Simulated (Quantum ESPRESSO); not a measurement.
**AlN: band edges against volume**

How do the gap and the masses of AlN follow its volume? The cell was relaxed beforehand at this level; its volume lies 1.7 % over that of the starting entry.

Main program and level: Quantum ESPRESSO 7.5; DFT PBE, scalar-relativistic, plane waves, PseudoDojo norm-conserving pseudopotentials, table sr-pbe-0.4.1-standard.

Report form: the programs' logs are mostly left out.

The database entry behind the starting cell differs from later determinations by our own check (inner coordinate u about 0.002 short), so it need not match the best structure at ambient conditions.

### Step 1. The starting structure

Symmetry: P6_3mc, No. 186, hexagonal system. Conventional cell: a = 3.128 Å, b = 3.128 Å, c = 5.014 Å, α = 90.00°, β = 90.00°, γ = 120.00°. Nearest to Al lie 4 N at 1.90 to 1.91 Å. Nearest to N lie 4 Al at 1.90 to 1.91 Å. Farther neighbours and most contacts between anions are not listed.

### Step 2. Ground state

The ground state of the cell from which the strained cells are made.

File scf.in:

```
&control
   calculation = 'scf'
   prefix = 'x'
   outdir = './tmp'
   pseudo_dir = './pseudo'
   tprnfor = .true.
   tstress = .true.
/
&system
   ibrav = 0
   nat = 4
   ntyp = 2
   ecutwfc = 84.0
   occupations = 'fixed'
   nbnd = 10
/
&electrons
   conv_thr = 1.0d-12
   mixing_beta = 0.7
   electron_maxstep = 100
/
ATOMIC_SPECIES
 Al     26.9815  Al.upf
 N      14.0070  N.upf
CELL_PARAMETERS angstrom
     3.128482274    0.000000000    0.000000000
    -1.564241137    2.709345125    0.000000000
     0.000000000    0.000000000    5.014394357
ATOMIC_POSITIONS crystal
 Al     0.333333333   0.666666667  -0.000788130
 Al     0.666666667   0.333333333   0.499211870
 N      0.333333333   0.666666667   0.380788130
 N      0.666666667   0.333333333   0.880788130
K_POINTS automatic
 6 6 4 0 0 0
```

The run is started by

```console
$ OMP_NUM_THREADS=1 mpirun -n 4 pw.x -nk 4 -in scf.in > scf.out
```

Elapsed: 9.1 s, on 4 MPI ranks of Arm Neoverse V1, shared host; peak memory 0.08 GiB.

A gap read on the k-mesh alone can miss the band edges.

This step gave:

- free energy: -696.3079 eV
- energy per atom: -174.0770 eV
- volume per atom: 10.63 Å³
- pressure: 0.004667 GPa
- gap on the ground-state mesh: 4.056 eV

At this level the gap is 4.06 eV on the k-mesh of the self-consistent run, which can miss the band edges.

### Step 3. Cell, V/V0 = 1

Only what the input leaves free is relaxed, among it some of the cell's degrees of freedom.

The unstrained member of the series.

relax.in, as its differences from scf.in of step 2:

```diff
@@ -1,3 +1,3 @@
 &control
-   calculation = 'scf'
+   calculation = 'vc-relax'
    prefix = 'x'
@@ -7,2 +7,5 @@
    tstress = .true.
+   forc_conv_thr = 1.5d-04
+   etot_conv_thr = 1.0d-06
+   nstep = 40
 /
@@ -13,9 +16,16 @@
    ecutwfc = 84.0
-   occupations = 'fixed'
-   nbnd = 10
+   occupations = 'smearing'
+   smearing = 'gaussian'
+   degauss = 0.001
 /
 &electrons
-   conv_thr = 1.0d-12
+   conv_thr = 1.0d-10
    mixing_beta = 0.7
    electron_maxstep = 100
+/
+&ions
+/
+&cell
+   press_conv_thr = 0.1
+   cell_dofree = 'shape'
 /
```

The run is started by

```console
$ OMP_NUM_THREADS=1 mpirun -n 4 pw.x -nk 4 -in relax.in > relax.out
```

Wall time 17 s (4 MPI ranks); peak memory 0.08 GiB.

Little changed from the start: no atom moved by 0.005 Å and no cell edge by 0.1 %.

The pressure is 0.00 GPa.

### Step 4. Band edges, V/V0 = 1

Central differences along 13 directions give the curvature at each extremum. Two step lengths are used, which the caption names.

File bands.in:

```
&control
  verbosity = 'high'
   calculation = 'bands'
   prefix = 'x'
   outdir = './tmp'
   pseudo_dir = './pseudo'
/
&system
  nbnd = 18
   ibrav = 0
   nat = 4
   ntyp = 2
   ecutwfc = 84.0
   occupations = 'smearing'
   smearing = 'gaussian'
   degauss = 0.001
/
&electrons
  diago_full_acc = .true.
  diago_thr_init = 1.0d-9
   conv_thr = 1.0d-10
   mixing_beta = 0.7
   electron_maxstep = 100
/
ATOMIC_SPECIES
 Al     26.9815  Al.upf
 N      14.0070  N.upf
CELL_PARAMETERS angstrom
     3.128482274    0.000000000    0.000000000
    -1.564241137    2.709345125    0.000000000
     0.000000000    0.000000000    5.014394357
ATOMIC_POSITIONS crystal
 Al     0.333333333   0.666666667  -0.000788130
 Al     0.666666667   0.333333333   0.499211870
 N      0.333333333   0.666666667   0.380788130
 N      0.666666667   0.333333333   0.880788130
K_POINTS crystal
 159
   0.000000000  0.000000000  0.000000000 1
   0.003983307 -0.001991654  0.000000000 1
   0.000000000  0.003449645  0.000000000 1
   0.000000000  0.000000000  0.006384525 1
   0.002816624  0.001030956  0.000000000 1
   0.002816624 -0.003847579  0.000000000 1
   0.002816624 -0.001408312  0.004514541 1
   0.002816624 -0.001408312 -0.004514541 1
      [... 151 more points cut here ...]
```

The run is started by

```console
$ OMP_NUM_THREADS=1 mpirun -n 4 pw.x -nk 4 -in bands.in > bands.out
```

The job ended after 35 s (4 MPI ranks; peak memory 0.08 GiB).

Principal masses from central differences at 0.008 and 0.03 1/Å; none where several bands meet, where no mass tensor could be fitted or where the gap at the point is too small for a parabola; 0.04 and 0.08 1/Å away from Γ, extrapolated to zero step, since the plane-wave count jumps with k. Band extrema:

```csv
band,point,k1,k2,k3,valleys in the zone,degeneracy,E - E_VBM (eV),direct gap there (eV),m1 (m_e),m2 (m_e),m3 (m_e),DOS mass of one valley (m_e),conductivity mass (m_e),non-parabolicity (1/eV)
conduction,Γ,0,0,0,1,1,4.056,4.056,0.284,0.298,0.298,0.293,0.293,-
conduction,"(0,-0.5,0.34)",0,-0.5,0.3366,6,1,4.917,5.981,0.398,0.438,0.833,0.526,0.5,-
valence,Γ,0,0,0,1,1,0,4.056,0.242,4.74,4.74,1.76,0.659,-
```

The gap is 4.056 eV.

### Step 5. Cell, V/V0 = 0.98

The volume is imposed; shape and ions relax where symmetry leaves them free.

The cell differs from the one that the last finished run ended in (a 3.128 → 3.107 Å, b 3.128 → 3.107 Å, c 5.014 → 4.981 Å).

relax.in: that of step 3 with these lines changed.

```diff
@@ -35,5 +35,5 @@
 CELL_PARAMETERS angstrom
-     3.128482274    0.000000000    0.000000000
-    -1.564241137    2.709345125    0.000000000
-     0.000000000    0.000000000    5.014394357
+     3.107485116    0.000000000    0.000000000
+    -1.553742558    2.691161053    0.000000000
+     0.000000000    0.000000000    4.980739690
 ATOMIC_POSITIONS crystal
```

The run is started by

```console
$ OMP_NUM_THREADS=1 mpirun -n 4 pw.x -nk 4 -in relax.in > relax.out
```

It took 31 s on 4 MPI ranks; peak memory 0.17 GiB; 2.1 min of CPU time.

Little changed from the start: no atom moved by 0.005 Å and no cell edge by 0.1 %.

The pressure is 4.06 GPa.

### Step 6. Band edges, V/V0 = 0.98

File bands.in:

```
&control
  verbosity = 'high'
   calculation = 'bands'
   prefix = 'x'
   outdir = './tmp'
   pseudo_dir = './pseudo'
/
&system
  nbnd = 18
   ibrav = 0
   nat = 4
   ntyp = 2
   ecutwfc = 84.0
   occupations = 'smearing'
   smearing = 'gaussian'
   degauss = 0.001
/
&electrons
  diago_full_acc = .true.
  diago_thr_init = 1.0d-9
   conv_thr = 1.0d-10
   mixing_beta = 0.7
   electron_maxstep = 100
/
ATOMIC_SPECIES
 Al     26.9815  Al.upf
 N      14.0070  N.upf
CELL_PARAMETERS angstrom
     3.108831777    0.000000000    0.000000000
    -1.554415889    2.692327296    0.000000000
     0.000000000    0.000000000    4.976425583
ATOMIC_POSITIONS crystal
 Al     0.333333333   0.666666667  -0.000970636
 Al     0.666666667   0.333333333   0.499029364
 N      0.333333333   0.666666667   0.380970636
 N      0.666666667   0.333333333   0.880970636
K_POINTS crystal
 106
   0.000000000  0.000000000  0.000000000 1
   0.003958288 -0.001979144  0.000000000 1
   0.000000000  0.003427978  0.000000000 1
   0.000000000  0.000000000  0.006336182 1
   0.002798932  0.001024480  0.000000000 1
   0.002798932 -0.003823412  0.000000000 1
   0.002798932 -0.001399466  0.004480357 1
   0.002798932 -0.001399466 -0.004480357 1
      [... 98 more points cut here ...]
```

The run is started by

```console
$ OMP_NUM_THREADS=1 mpirun -n 4 pw.x -nk 4 -in bands.in > bands.out
```

Run time: 23 s. Hardware: 4 MPI ranks; peak memory 0.17 GiB.

Principal masses from central differences at 0.008 and 0.03 1/Å; none where several bands meet, where no mass tensor could be fitted or where the gap at the point is too small for a parabola; 0.04 and 0.08 1/Å away from Γ, extrapolated to zero step, since the plane-wave count jumps with k. Band extrema:

```csv
band,point,k1,k2,k3,valleys in the zone,degeneracy,E - E_VBM (eV),direct gap there (eV),m1 (m_e),m2 (m_e),m3 (m_e),DOS mass of one valley (m_e),conductivity mass (m_e),non-parabolicity (1/eV)
conduction,Γ,0,0,0,1,1,4.224,4.224,0.293,0.306,0.306,0.302,0.302,-
valence,Γ,0,0,0,1,1,0,4.224,0.247,4.62,4.62,1.74,0.67,-
```

The gap is 4.224 eV, +168 meV against the first member of the series.

### Step 7. Cell, V/V0 = 1.02

The cell differs from the one that the last finished run ended in (a 3.109 → 3.149 Å, b 3.109 → 3.149 Å, c 4.976 → 5.048 Å).

relax.in: that of step 5 with these lines changed.

```diff
@@ -35,5 +35,5 @@
 CELL_PARAMETERS angstrom
-     3.107485116    0.000000000    0.000000000
-    -1.553742558    2.691161053    0.000000000
-     0.000000000    0.000000000    4.980739690
+     3.149201304    0.000000000    0.000000000
+    -1.574600652    2.727288331    0.000000000
+     0.000000000    0.000000000    5.047603234
 ATOMIC_POSITIONS crystal
```

The run is started by

```console
$ OMP_NUM_THREADS=1 mpirun -n 4 pw.x -nk 4 -in relax.in > relax.out
```

It took 28 s on 4 MPI ranks; peak memory 0.18 GiB; 1.9 min of CPU time.

Little changed from the start: no atom moved by 0.005 Å and no cell edge by 0.1 %.

The pressure is -3.67 GPa.

### Step 8. Band edges, V/V0 = 1.02

File bands.in:

```
&control
  verbosity = 'high'
   calculation = 'bands'
   prefix = 'x'
   outdir = './tmp'
   pseudo_dir = './pseudo'
/
&system
  nbnd = 18
   ibrav = 0
   nat = 4
   ntyp = 2
   ecutwfc = 84.0
   occupations = 'smearing'
   smearing = 'gaussian'
   degauss = 0.001
/
&electrons
  diago_full_acc = .true.
  diago_thr_init = 1.0d-9
   conv_thr = 1.0d-10
   mixing_beta = 0.7
   electron_maxstep = 100
/
ATOMIC_SPECIES
 Al     26.9815  Al.upf
 N      14.0070  N.upf
CELL_PARAMETERS angstrom
     3.148027889    0.000000000    0.000000000
    -1.574013944    2.726272124    0.000000000
     0.000000000    0.000000000    5.051366884
ATOMIC_POSITIONS crystal
 Al     0.333333333   0.666666667  -0.000637243
 Al     0.666666667   0.333333333   0.499362757
 N      0.333333333   0.666666667   0.380637243
 N      0.666666667   0.333333333   0.880637243
K_POINTS crystal
 106
   0.000000000  0.000000000  0.000000000 1
   0.004008194 -0.002004097  0.000000000 1
   0.000000000  0.003471197  0.000000000 1
   0.000000000  0.000000000  0.006431600 1
   0.002834221  0.001037397  0.000000000 1
   0.002834221 -0.003871618  0.000000000 1
   0.002834221 -0.001417110  0.004547828 1
   0.002834221 -0.001417110 -0.004547828 1
      [... 98 more points cut here ...]
```

The run is started by

```console
$ OMP_NUM_THREADS=1 mpirun -n 4 pw.x -nk 4 -in bands.in > bands.out
```

Elapsed: 24 s, on 4 MPI ranks; peak memory 0.18 GiB.

Principal masses from central differences at 0.008 and 0.03 1/Å; none where several bands meet, where no mass tensor could be fitted or where the gap at the point is too small for a parabola; 0.04 and 0.08 1/Å away from Γ, extrapolated to zero step, since the plane-wave count jumps with k. Band extrema:

```csv
band,point,k1,k2,k3,valleys in the zone,degeneracy,E - E_VBM (eV),direct gap there (eV),m1 (m_e),m2 (m_e),m3 (m_e),DOS mass of one valley (m_e),conductivity mass (m_e),non-parabolicity (1/eV)
conduction,Γ,0,0,0,1,1,3.892,3.892,0.275,0.29,0.29,0.285,0.285,-
valence,Γ,0,0,0,1,1,0,3.892,0.237,4.85,4.85,1.77,0.648,-
```

The gap is 3.892 eV, -164 meV against the first member of the series.

### Step 9. Cell, V/V0 = 0.96

The cell differs from the one that the last finished run ended in (a 3.148 → 3.086 Å, b 3.148 → 3.086 Å, c 5.051 → 4.947 Å).

relax.in: that of step 7 with these lines changed.

```diff
@@ -35,5 +35,5 @@
 CELL_PARAMETERS angstrom
-     3.149201304    0.000000000    0.000000000
-    -1.574600652    2.727288331    0.000000000
-     0.000000000    0.000000000    5.047603234
+     3.086200303    0.000000000    0.000000000
+    -1.543100151    2.672727864    0.000000000
+     0.000000000    0.000000000    4.946623963
 ATOMIC_POSITIONS crystal
```

The run is started by

```console
$ OMP_NUM_THREADS=1 mpirun -n 4 pw.x -nk 4 -in relax.in > relax.out
```

Wall time 29 s (4 MPI ranks); peak memory 0.18 GiB.

Step by step:

```csv
step,energy less that of the first step (eV),largest force (eV/Å),volume (Å³)
1,0.0000,0.0155,40.80
2,-0.0001,0.0204,40.80
3,-0.0002,0.0134,40.80
4,-0.0002,0.0021,40.80
5,-0.0002,0.0003,40.80
6,-0.0002,0.0003,40.80
```

```csv
"conventional cell, symmetrised",before,after,change
a (Å),3.086,3.089,+0.1 %
b (Å),3.086,3.089,+0.1 %
c (Å),4.947,4.937,-0.2 %
volume (Å³/atom),10.20,10.20,+0.0 %
```

The pressure is 8.53 GPa.

The cell grew by 0.0 % in volume.

### Step 10. Band edges, V/V0 = 0.96

File bands.in:

```
&control
  verbosity = 'high'
   calculation = 'bands'
   prefix = 'x'
   outdir = './tmp'
   pseudo_dir = './pseudo'
/
&system
  nbnd = 18
   ibrav = 0
   nat = 4
   ntyp = 2
   ecutwfc = 84.0
   occupations = 'smearing'
   smearing = 'gaussian'
   degauss = 0.001
/
&electrons
  diago_full_acc = .true.
  diago_thr_init = 1.0d-9
   conv_thr = 1.0d-10
   mixing_beta = 0.7
   electron_maxstep = 100
/
ATOMIC_SPECIES
 Al     26.9815  Al.upf
 N      14.0070  N.upf
CELL_PARAMETERS angstrom
     3.089081388    0.000000000    0.000000000
    -1.544540694    2.675222957    0.000000000
     0.000000000    0.000000000    4.937401158
ATOMIC_POSITIONS crystal
 Al     0.333333333   0.666666667  -0.001184150
 Al     0.666666667   0.333333333   0.498815850
 N      0.333333333   0.666666667   0.381184150
 N      0.666666667   0.333333333   0.881184150
K_POINTS crystal
 106
   0.000000000  0.000000000  0.000000000 1
   0.003933141 -0.001966570  0.000000000 1
   0.000000000  0.003406200  0.000000000 1
   0.000000000  0.000000000  0.006286494 1
   0.002781150  0.001017972  0.000000000 1
   0.002781150 -0.003799122  0.000000000 1
   0.002781150 -0.001390575  0.004445223 1
   0.002781150 -0.001390575 -0.004445223 1
      [... 98 more points cut here ...]
```

The run is started by

```console
$ OMP_NUM_THREADS=1 mpirun -n 4 pw.x -nk 4 -in bands.in > bands.out
```

The job ended after 24 s (4 MPI ranks; peak memory 0.18 GiB).

Principal masses from central differences at 0.008 and 0.03 1/Å; none where several bands meet, where no mass tensor could be fitted or where the gap at the point is too small for a parabola; 0.04 and 0.08 1/Å away from Γ, extrapolated to zero step, since the plane-wave count jumps with k. Band extrema:

```csv
band,point,k1,k2,k3,valleys in the zone,degeneracy,E - E_VBM (eV),direct gap there (eV),m1 (m_e),m2 (m_e),m3 (m_e),DOS mass of one valley (m_e),conductivity mass (m_e),non-parabolicity (1/eV)
conduction,Γ,0,0,0,1,1,4.397,4.397,0.303,0.314,0.314,0.31,0.31,-
valence,Γ,0,0,0,1,1,0,4.397,0.252,4.51,4.51,1.73,0.681,-
```

The gap is 4.397 eV, +340 meV against the first member of the series.

### Step 11. Cell, V/V0 = 1.04

The cell differs from the one that the last finished run ended in (a 3.089 → 3.170 Å, b 3.089 → 3.170 Å, c 4.937 → 5.080 Å).

relax.in: that of step 9 with these lines changed.

```diff
@@ -35,5 +35,5 @@
 CELL_PARAMETERS angstrom
-     3.086200303    0.000000000    0.000000000
-    -1.543100151    2.672727864    0.000000000
-     0.000000000    0.000000000    4.946623963
+     3.169651236    0.000000000    0.000000000
+    -1.584825618    2.744998491    0.000000000
+     0.000000000    0.000000000    5.080380797
 ATOMIC_POSITIONS crystal
```

The run is started by

```console
$ OMP_NUM_THREADS=1 mpirun -n 4 pw.x -nk 4 -in relax.in > relax.out
```

Elapsed: 30 s, on 4 MPI ranks; peak memory 0.18 GiB; 2 min of CPU time.

The pressure is -7.01 GPa.

### Step 12. Band edges, V/V0 = 1.04

File bands.in:

```
&control
  verbosity = 'high'
   calculation = 'bands'
   prefix = 'x'
   outdir = './tmp'
   pseudo_dir = './pseudo'
/
&system
  nbnd = 18
   ibrav = 0
   nat = 4
   ntyp = 2
   ecutwfc = 84.0
   occupations = 'smearing'
   smearing = 'gaussian'
   degauss = 0.001
/
&electrons
  diago_full_acc = .true.
  diago_thr_init = 1.0d-9
   conv_thr = 1.0d-10
   mixing_beta = 0.7
   electron_maxstep = 100
/
ATOMIC_SPECIES
 Al     26.9815  Al.upf
 N      14.0070  N.upf
CELL_PARAMETERS angstrom
     3.167360089    0.000000000    0.000000000
    -1.583680045    2.743014300    0.000000000
     0.000000000    0.000000000    5.087733361
ATOMIC_POSITIONS crystal
 Al     0.333333333   0.666666667  -0.000498619
 Al     0.666666667   0.333333333   0.499501381
 N      0.333333333   0.666666667   0.380498619
 N      0.666666667   0.333333333   0.880498619
K_POINTS crystal
 106
   0.000000000  0.000000000  0.000000000 1
   0.004032808 -0.002016404  0.000000000 1
   0.000000000  0.003492514  0.000000000 1
   0.000000000  0.000000000  0.006477903 1
   0.002851626  0.001043768  0.000000000 1
   0.002851626 -0.003895394  0.000000000 1
   0.002851626 -0.001425813  0.004580569 1
   0.002851626 -0.001425813 -0.004580569 1
      [... 98 more points cut here ...]
```

The run is started by

```console
$ OMP_NUM_THREADS=1 mpirun -n 4 pw.x -nk 4 -in bands.in > bands.out
```

Wall time 24 s (4 MPI ranks); peak memory 0.18 GiB; 96 s of CPU time.

Principal masses from central differences at 0.008 and 0.03 1/Å; none where several bands meet, where no mass tensor could be fitted or where the gap at the point is too small for a parabola; 0.04 and 0.08 1/Å away from Γ, extrapolated to zero step, since the plane-wave count jumps with k. Band extrema:

```csv
band,point,k1,k2,k3,valleys in the zone,degeneracy,E - E_VBM (eV),direct gap there (eV),m1 (m_e),m2 (m_e),m3 (m_e),DOS mass of one valley (m_e),conductivity mass (m_e),non-parabolicity (1/eV)
conduction,Γ,0,0,0,1,1,3.733,3.733,0.267,0.282,0.282,0.277,0.277,-
valence,Γ,0,0,0,1,1,0,3.733,0.232,4.98,4.98,1.79,0.637,-
```

The gap is 3.733 eV, -324 meV against the first member of the series.

### Step 13. Cell, V/V0 = 0.94

The cell differs from the one that the last finished run ended in (a 3.167 → 3.065 Å, b 3.167 → 3.065 Å, c 5.088 → 4.912 Å).

relax.in: that of step 11 with these lines changed.

```diff
@@ -35,5 +35,5 @@
 CELL_PARAMETERS angstrom
-     3.169651236    0.000000000    0.000000000
-    -1.584825618    2.744998491    0.000000000
-     0.000000000    0.000000000    5.080380797
+     3.064617777    0.000000000    0.000000000
+    -1.532308888    2.654036848    0.000000000
+     0.000000000    0.000000000    4.912031056
 ATOMIC_POSITIONS crystal
```

The run is started by

```console
$ OMP_NUM_THREADS=1 mpirun -n 4 pw.x -nk 4 -in relax.in > relax.out
```

Wall time 28 s (4 MPI ranks); peak memory 0.18 GiB; 1.9 min of CPU time.

The pressure is 13.47 GPa.

### Step 14. Band edges, V/V0 = 0.94

File bands.in:

```
&control
  verbosity = 'high'
   calculation = 'bands'
   prefix = 'x'
   outdir = './tmp'
   pseudo_dir = './pseudo'
/
&system
  nbnd = 18
   ibrav = 0
   nat = 4
   ntyp = 2
   ecutwfc = 84.0
   occupations = 'smearing'
   smearing = 'gaussian'
   degauss = 0.001
/
&electrons
  diago_full_acc = .true.
  diago_thr_init = 1.0d-9
   conv_thr = 1.0d-10
   mixing_beta = 0.7
   electron_maxstep = 100
/
ATOMIC_SPECIES
 Al     26.9815  Al.upf
 N      14.0070  N.upf
CELL_PARAMETERS angstrom
     3.069230951    0.000000000    0.000000000
    -1.534615475    2.658031973    0.000000000
     0.000000000    0.000000000    4.897276205
ATOMIC_POSITIONS crystal
 Al     0.333333333   0.666666667  -0.001435375
 Al     0.666666667   0.333333333   0.498564625
 N      0.333333333   0.666666667   0.381435375
 N      0.666666667   0.333333333   0.881435375
K_POINTS crystal
 106
   0.000000000  0.000000000  0.000000000 1
   0.003907866 -0.001953933  0.000000000 1
   0.000000000  0.003384311  0.000000000 1
   0.000000000  0.000000000  0.006235406 1
   0.002763279  0.001011430  0.000000000 1
   0.002763279 -0.003774709  0.000000000 1
   0.002763279 -0.001381639  0.004409098 1
   0.002763279 -0.001381639 -0.004409098 1
      [... 98 more points cut here ...]
```

The run is started by

```console
$ OMP_NUM_THREADS=1 mpirun -n 4 pw.x -nk 4 -in bands.in > bands.out
```

The job ended after 22 s (4 MPI ranks; peak memory 0.18 GiB; 89 s of CPU time).

Principal masses from central differences at 0.008 and 0.03 1/Å; none where several bands meet, where no mass tensor could be fitted or where the gap at the point is too small for a parabola; 0.04 and 0.08 1/Å away from Γ, extrapolated to zero step, since the plane-wave count jumps with k. Band extrema:

```csv
band,point,k1,k2,k3,valleys in the zone,degeneracy,E - E_VBM (eV),direct gap there (eV),m1 (m_e),m2 (m_e),m3 (m_e),DOS mass of one valley (m_e),conductivity mass (m_e),non-parabolicity (1/eV)
conduction,Γ,0,0,0,1,1,4.573,4.573,0.313,0.323,0.323,0.319,0.319,-
valence,Γ,0,0,0,1,1,0,4.573,0.257,4.39,4.39,1.71,0.691,-
```

The gap is 4.573 eV, +517 meV against the first member of the series.

### Step 15. Cell, V/V0 = 1.06

The cell differs from the one that the last finished run ended in (a 3.069 → 3.190 Å, b 3.069 → 3.190 Å, c 4.897 → 5.113 Å).

relax.in: that of step 13 with these lines changed.

```diff
@@ -35,5 +35,5 @@
 CELL_PARAMETERS angstrom
-     3.064617777    0.000000000    0.000000000
-    -1.532308888    2.654036848    0.000000000
-     0.000000000    0.000000000    4.912031056
+     3.189840641    0.000000000    0.000000000
+    -1.594920320    2.762483030    0.000000000
+     0.000000000    0.000000000    5.112740783
 ATOMIC_POSITIONS crystal
```

The run is started by

```console
$ OMP_NUM_THREADS=1 mpirun -n 4 pw.x -nk 4 -in relax.in > relax.out
```

The job ended after 33 s (4 MPI ranks; peak memory 0.18 GiB).

The pressure is -10.03 GPa.

[end of part 1 of 2]

[Launcher and loader lines and one remark on files are left out of these logs.]

[Logs are printed without paths, hosts, clocks, repeated set-up lines and the standing remarks that a program may print on its own settings, such as how far it seeks lower states.]

[Hosts, paths, dates, database ids (printed as entryN), source tags and the programs' standing remarks are cut or masked in the printed files.]
